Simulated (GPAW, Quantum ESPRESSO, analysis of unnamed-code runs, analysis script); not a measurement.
# Te_O in Li2O (Fm-3m): levels and formation energies (GPAW)

At which Fermi levels does Te_O in Li2O (Fm-3m) change its charge? Model: a cell of 81 host atoms with 1 O taken out and 1 Te put in.

Calculated with GPAW 26.7.0; GPAW plane-wave PAW DFT, PBEsol.

## (1) Set-up

The cell holds 81 atoms: 54 Li, 26 O and 1 Te. Cell: a = 9.719 Å, b = 9.719 Å, c = 9.719 Å, α = 60.0°, β = 60.0°, γ = 60.0°. It derives from Li2O (space group Fm-3m). Nearest the centre at fractional (0.667, 0.333, 0.667): Te72 at 0.00 Å, Li44 at 1.98 Å, Li68 at 1.98 Å, Li62 at 1.98 Å, Li34 at 1.98 Å, Li40 at 1.98 Å, Li58 at 1.98 Å, Li31 at 1.98 Å.

Structure file:

```xyz
81
Lattice="0.0000 6.8726 6.8726 6.8726 0.0000 6.8726 6.8726 6.8726 0.0000" Properties=species:S:1:pos:R:3 pbc="T T T"
Li    3.4363    3.4363    3.4363
Li    1.1454    1.1454    1.1454
O     0.0000    0.0000    0.0000
Li    5.7272    5.7272    3.4363
Li    3.4363    3.4363    1.1454
O     2.2909    2.2909    0.0000
Li    8.0180    8.0180    3.4363
Li    5.7272    5.7272    1.1454
O     4.5817    4.5817    0.0000
Li    5.7272    3.4363    5.7272
Li    3.4363    1.1454    3.4363
O     2.2909    0.0000    2.2909
Li    8.0180    5.7272    5.7272
Li    5.7272    3.4363    3.4363
O     4.5817    2.2909    2.2909
Li   10.3089    8.0180    5.7272
Li    8.0180    5.7272    3.4363
O     6.8726    4.5817    2.2909
Li    8.0180    3.4363    8.0180
Li    5.7272    1.1454    5.7272
O     4.5817    0.0000    4.5817
Li   10.3089    5.7272    8.0180
Li    8.0180    3.4363    5.7272
O     6.8726    2.2909    4.5817
Li   12.5997    8.0180    8.0180
Li   10.3089    5.7272    5.7272
O     9.1634    4.5817    4.5817
Li    3.4363    5.7272    5.7272
Li    1.1454    3.4363    3.4363
O     0.0000    2.2909    2.2909
Li    5.7272    8.0180    5.7272
Li    3.4363    5.7272    3.4363
O     2.2909    4.5817    2.2909
Li    8.0180   10.3089    5.7272
Li    5.7272    8.0180    3.4363
O     4.5817    6.8726    2.2909
Li    5.7272    5.7272    8.0180
Li    3.4363    3.4363    5.7272
O     2.2909    2.2909    4.5817
Li    8.0180    8.0180    8.0180
Li    5.7272    5.7272    5.7272
O     4.5817    4.5817    4.5817
Li   10.3089   10.3089    8.0180
Li    8.0180    8.0180    5.7272
O     6.8726    6.8726    4.5817
Li    8.0180    5.7272   10.3089
Li    5.7272    3.4363    8.0180
O     4.5817    2.2909    6.8726
Li   10.3089    8.0180   10.3089
Li    8.0180    5.7272    8.0180
O     6.8726    4.5817    6.8726
Li   12.5997   10.3089   10.3089
Li   10.3089    8.0180    8.0180
O     9.1634    6.8726    6.8726
Li    3.4363    8.0180    8.0180
Li    1.1454    5.7272    5.7272
O     0.0000    4.5817    4.5817
Li    5.7272   10.3089    8.0180
Li    3.4363    8.0180    5.7272
O     2.2909    6.8726    4.5817
Li    8.0180   12.5997    8.0180
Li    5.7272   10.3089    5.7272
O     4.5817    9.1634    4.5817
Li    5.7272    8.0180   10.3089
Li    3.4363    5.7272    8.0180
O     2.2909    4.5817    6.8726
Li    8.0180   10.3089   10.3089
Li    5.7272    8.0180    8.0180
O     4.5817    6.8726    6.8726
Li   10.3089   12.5997   10.3089
Li    8.0180   10.3089    8.0180
Te    6.8726    9.1634    6.8726
Li    8.0180    8.0180   12.5997
Li    5.7272    5.7272   10.3089
O     4.5817    4.5817    9.1634
Li   10.3089   10.3089   12.5997
Li    8.0180    8.0180   10.3089
O     6.8726    6.8726    9.1634
Li   12.5997   12.5997   12.5997
Li   10.3089   10.3089   10.3089
O     9.1634    9.1634    9.1634
```

The host's dielectric constants go in as inputs: 2.94 for the electrons alone, 7.43 with the ions, from a response run on this crystal (DFPT, PBEsol, ph.x of Quantum ESPRESSO) at that run's own cell.

The cell's shortest repeat is 9.7 Å.

## (2) GPAW: the charge states

Each charge needs its own total energy at its own relaxed structure. GPAW starts from the structures that Quantum ESPRESSO relaxed in the same cell. A uniform background keeps charged cells neutral.

Method: GPAW plane-wave PAW DFT, PBEsol. One state in full; the table below says how the others differ.

Contents of run.py:

```python
import numpy as np
from ase.io import read, write
from ase.parallel import parprint, world
from gpaw import GPAW, PW
from gpaw import setup_paths
from ase.optimize import BFGS

setup_paths.insert(0, '.')
atoms = read('structure.xyz')
magmoms = np.zeros(len(atoms))
magmoms[[71, 43, 67, 61, 57]] = 1 / 5
atoms.set_initial_magnetic_moments(magmoms)
calc = GPAW(mode=PW(550),
            xc='PBEsol',
            kpts=[[0.25, 0.25, 0.25]],
            charge=-1,
            occupations={'name': 'fermi-dirac', 'width': 0.001, 'fixmagmom': True},
            nbands=117,
            convergence={'density': 1e-05, 'forces': 0.001},
            maxiter=150,
            symmetry='off',
            txt='gpaw.txt')
atoms.calc = calc
opt = BFGS(atoms, trajectory='relax.traj', logfile='-')
done = opt.run(fmax=0.02, steps=80)
parprint('Converged:', done)
energy = atoms.get_potential_energy()
forces = atoms.get_forces()
parprint(f'Energy: {energy:.6f} eV, largest force {np.linalg.norm(forces, axis=1).max():.4f} eV/A')
calc.write('gs.gpw')
write('final.xyz', atoms)
parprint('Moments:', atoms.get_magnetic_moments().round(3))
for s in range(calc.get_number_of_spins()):
    parprint('Levels (eV), spin', s, calc.get_eigenvalues(kpt=0, spin=s)[-16:].round(3))
field = calc.get_electrostatic_potential()
if world.rank == 0:
    np.save('potential.npy', field)
field = calc.get_pseudo_density()
if world.rank == 0:
    np.save('density.npy', field)
field = calc.get_pseudo_density(spin=0) - calc.get_pseudo_density(spin=1)
if world.rank == 0:
    np.save('spin.npy', field)
```

Contents of structure.xyz:

```xyz
81
Lattice="0.0 6.87258592309572 6.87258592309572 6.87258592309572 0.0 6.87258592309572 6.87258592309572 6.87258592309572 0.0" Properties=species:S:1:pos:R:3 pbc="T T T"
Li       3.43949342       3.42445879       3.43829372
Li       1.13656176       1.15944953       1.13294324
[... 6 atom lines left out ...]
O        4.52075329       4.64526609       0.00034201
[... 21 atom lines left out ...]
Li       5.50868449       7.79850541       5.51228257
[... 2 atom lines left out ...]
Li       8.23303968      10.51384208       5.51184469
[... 4 atom lines left out ...]
O        2.35570274       2.28728226       4.51841465
Li       8.23522025       7.79695632       8.23154247
[... 3 atom lines left out ...]
Li       8.23203594       7.80248199       5.51513148
[... 12 atom lines left out ...]
O        0.00457561       4.64229954       4.51880359
Li       5.51222292      10.52289356       8.23399552
[... 3 atom lines left out ...]
Li       5.52039916      10.52399234       5.51477883
[... 5 atom lines left out ...]
Li       5.51541940       7.80098072       8.24143137
[... 2 atom lines left out ...]
Li       8.24218161      10.52669873       8.23300769
Te       6.87255526       9.16001396       6.87827587
[... 8 atom lines left out ...]
O        9.23463653       9.15524435       9.23030001
```

The run is started by

```
$ gpaw-setup -f PBEsol Li O Te
$ OMP_NUM_THREADS=1 mpirun -n 4 gpaw python run.py > stdout
```

What it wrote:

```text
[shortened: banners, details of potentials and solvers, and blank lines are left out]
Input parameters:
  mode=PW(ecut=550.0),
  charge=-1,
  convergence={'density': 1e-05, 'forces': 0.001},
  kpts=KPoints(kpts=array([[0.25, 0.25, 0.25]])),
  maxiter=150,
  nbands=117,
  occupations=Occupations(name='fermi-dirac', width=0.001, fixmagmom=True),
  symmetry=Symmetry(point_group=False, time_reversal=False),
  xc=XC(name='PBEsol')
Atoms  # Å, Bohr magnetons
|    | symbol |         x |         y |         z |    initial magnetic moments |
|  0 |     Li |  3.439493 |  3.424459 |  3.438294 | ( 0.0000,  0.0000,  0.0000) |
[...]
Unit cell  # Å
| periodic |        x |        y |        z |  lengths |    angles |
|      yes | 0.000000 | 6.872586 | 6.872586 | 9.719304 | 60.000000 |
|      yes | 6.872586 | 0.000000 | 6.872586 | 9.719304 | 60.000000 |
|      yes | 6.872586 | 6.872586 | 0.000000 | 9.719304 | 60.000000 |
Number of symmetries: 1
|   | kind |            matrix            |
| 0 |  E   |  1, 0, 0,  0, 1, 0,  0, 0, 1 |
BZ-sampling:
  Number of BZ points: 1
  Number of IBZ points: 1
K-points  # in reciprocal-cell coordinates
|   |                                coordinates |     weight |
| 0 | (  0.25000000,   0.25000000,   0.25000000) | 1.00000000 |
Plane wave coefficients: 19032
Cutoff: 550.0 eV
Spin-components: 2 (collinear spins)
Bands:           117
Projectors:      405
Spin-degeneracy: 1
Datatype:        complex128
Density:
  Valence electrons: 216.0
  Components: 2
  Grid points: [54 54 54]
  Charge: -1.0  # |e|
Potential:
  Grid points: [54 54 54]
species:
  Li:
    valence: 1
[...]
Energy contributions:
  Kinetic:         540.323920
  Coulomb:        -457.541066
  Zero:              3.326962
  External:          0.000000
  Xc:             -467.158541
  Entropy:          -0.000000
[...]
Free energy:    -381.048727
  Extrapolated:   -381.048727
[...]
Total magnetic moment: (0.000000, 0.000000, 1.000000)
Local magnetic moments
|        x |        y |         z |
| 0.000000 | 0.000000 |  0.006350 |  # Li   0
[...]
Fermi levels: 6.885, 6.494
[...]
| band index |      eig [eV] | occ [0-1] |      eig [eV] | occ [0-1] |
|          0 |       -13.991 |     1.000 |       -13.991 |     1.000 |
[...]
Gap: 0.160 eV
[...]
Forces  # eV/Ang
|        x |        y |        z |
|  0.00253 |  0.01119 |  0.00086 |  # Li   0
[...]
SCF iterations
|iter     | |      energy | eigst |  dens |force |  magmom |
[...]
Converged in 9 steps
[...]
Energy contributions relative to reference atoms: (reference = -248450.986077)
Energy contributions:
  Kinetic:         540.279266
  Coulomb:        -457.521206
  Zero:              3.326487
  External:          0.000000
  Xc:             -467.133944
  Entropy:          -0.000000
[...]
Free energy:    -381.049398
  Extrapolated:   -381.049398
[...]
Total magnetic moment: (0.000000, 0.000000, 1.000000)
Local magnetic moments
|        x |        y |         z |
| 0.000000 | 0.000000 |  0.006317 |  # Li   0
[...]
Fermi levels: 6.885, 6.494
[...]
| band index |      eig [eV] | occ [0-1] |      eig [eV] | occ [0-1] |
|          0 |       -13.996 |     1.000 |       -13.997 |     1.000 |
[...]
Gap: 0.156 eV
[...]
Forces  # eV/Ang
|        x |        y |        z |
|  0.00313 |  0.00326 |  0.00089 |  # Li   0
[key lines of the parts left out:]
dipole moment: (-5.884806, -326.126471, -6.462650)  # |e|*Ang
```

Wall time 4.7 min (4 MPI ranks of Arm Neoverse V1, shared host); peak memory 2.5 GiB.

The runs, on 4 MPI ranks of Arm Neoverse V1, shared host:

```tsv
charge	moment held (μB)	k-points	occupations	outcome	force calls	largest force component (eV/Å)	time
0	no spin	one point at (¼, ¼, ¼)	0.001 eV wide	converged	3	0.015	2 min
−1	1	one point at (¼, ¼, ¼)	0.001 eV wide	converged	3	0.0078	4.7 min
+1	1	one point at (¼, ¼, ¼)	0.01 eV wide	converged	3	0.0099	4.9 min
```

## (3) Corrections and levels

A charged cell interacts with its periodic copies and the background. The energy of a point charge, screened by the host's static dielectric constant, removes the leading part. The potential at far atoms (Gaussian weight of 0.7 Å), less the host's and less the model's, gives a shift, which enters times the charge.

The host is the defect-free supercell at the same k-points; band edges come from the unit cell, dense mesh. Chemical potentials: Li (bcc), O (O2 molecule) and Te (trigonal tellurium), in the same program.

GPAW, by state, in eV:

```tsv
charge	moment (μB)	energy over the host, electrons at the valence top	point-charge term	shift at far sites	its spread	correction
0	0	9.271	0.000	0.219	0.138	0.000
−1	1	14.923	0.323	0.344	0.164	-0.020
+1	1	7.739	0.323	0.182	0.136	0.506
```

Potentials at atomic sites for charge −1, some of the atoms:

```tsv
atom	distance from the model charge, at the starting site (Å)	potential less the host's (eV)	point-charge model (eV)
Li62	2.349	0.117	0.213
Li40	2.359	0.113	0.210
O39	3.330	0.299	0.007
O18	3.334	0.344	0.007
Li5	3.841	0.139	-0.052
Li56	3.842	0.141	-0.052
Li61	3.843	0.154	-0.052
Li77	3.847	0.142	-0.052
Li43	3.848	0.153	-0.052
O3	4.608	-0.101	-0.110
Li49	4.987	0.385	-0.090
Li17	4.989	0.383	-0.090
Li4	4.990	0.389	-0.090
O36	5.607	0.276	-0.109
Li32	5.940	0.400	-0.113
Li19	5.956	-0.056	-0.134
```

Levels between the charges obtained, the lowest state of each, in eV from the valence top:

```tsv
level	corrected	uncorrected
(+1/0)	1.027	1.533
(0/−1)	5.632	5.652
```

Limit set by the element alone; other compounds of these elements are not counted. Chemical potentials from the elements' reference states: Li 0.00 eV, O -5.58 eV, Te 0.00 eV. Formation energies (Li-rich), with the Fermi level at the valence top and at the conduction bottom (gap 4.87 eV):

```tsv
charge	at valence top (eV)	at conduction bottom (eV)	correction included (eV)
+1	1.03	5.90	0.51
0	2.05	2.05	0.00
−1	7.68	2.81	-0.02
```

```
Fermi level (eV)  lowest formation energy (eV)
            0.00                          1.03
            0.44                          1.47
            0.88                          1.91
            1.33                          2.05
            1.77                          2.05
            2.21                          2.05
            2.66                          2.05
            3.10                          2.05
            3.54                          2.05
            3.99                          2.05
            4.43                          2.05
            4.87                          2.05
```

Limit set by the element alone; other compounds of these elements are not counted. Chemical potentials from the elements' reference states: O 0.00 eV, Li -2.79 eV, Te 0.00 eV. Formation energy by charge state (O-rich; gap 4.87 eV):

```tsv
charge	at valence top (eV)	at conduction bottom (eV)	correction included (eV)
+1	6.60	11.47	0.51
0	7.63	7.63	0.00
−1	13.26	8.39	-0.02
```

| Fermi level (eV) | lowest formation energy (eV) |
| --- | --- |
| 0.00 | 6.60 |
| 0.44 | 7.05 |
| 0.88 | 7.49 |
| 1.33 | 7.63 |
| 1.77 | 7.63 |
| 2.21 | 7.63 |
| 2.66 | 7.63 |
| 3.10 | 7.63 |
| 3.54 | 7.63 |
| 3.99 | 7.63 |
| 4.43 | 7.63 |
| 4.87 | 7.63 |

## (4) What came out

```
gap of the host                                                                                            : 4.87 eV
level (plus 1/0)                                                                                           : 1.03 eV above the valence top
formation energy at charge plus 1, Fermi level at the valence top, the exchanged atoms from their elements : 6.60 eV
formation energy at charge 0, Fermi level at the valence top, the exchanged atoms from their elements      : 7.63 eV
```

**Reading.** With GPAW, Te_O has (+1/0) at 1.03 eV above the valence top, in a gap of 4.87 eV (charges −1 to +1 were run). The largest correction, 0.506 eV at charge +1, is 0.323 eV from the point charge and 0.182 eV from the shift. Of the steps between neighbouring charges, (0/−1) (5.63 eV) lies outside the gap. Where such a step puts a carrier into a host band, it costs more at these k-points than at the band edge (no band-filling term is applied), and its value means little; where the carrier stays bound, the too small gap or a large relaxation puts the step outside. At charge −1 the highest filled level, taken at these k-points, reaches the height of the host's conduction bottom or passes it, so a bound state there is at best a resonance with the band. The potential shift scatters over the far sites; times the charge that is up to 0.16 eV, a measure of how far the corrections hold. The foreign element is taken from its own standard phase; compounds that it forms with the host's elements would lower its chemical potential, for oxides and fluorides by several eV, and raise these energies as much. The elemental reference is the O2 molecule, taken at 0 K, with no correction of the binding and no zero-point energy. Keep in mind: one k-point off the zone centre stands for the whole zone; PBEsol makes the gap too small and tends to spread out bound carriers; spin–orbit coupling, which can matter with heavy atoms, is left out.

[Logs are printed without paths, hosts, clocks, repeated set-up lines and the standing remarks that a program may print on its own settings, such as how far it seeks lower states.]

[Hosts, paths, dates, database ids (printed as entryN), source tags and the programs' standing remarks are cut or masked in the printed files.]

[Where a table of states has a column of steps, it counts the stored structures, which are thinned; the runs took as many ionic steps or more.]

[For some hosts the program warned that the k-mesh of the response run may be too coarse for force constants and the static dielectric constant; such warnings are not shown here.]

[This study's Quantum ESPRESSO runs used version 7.5.]
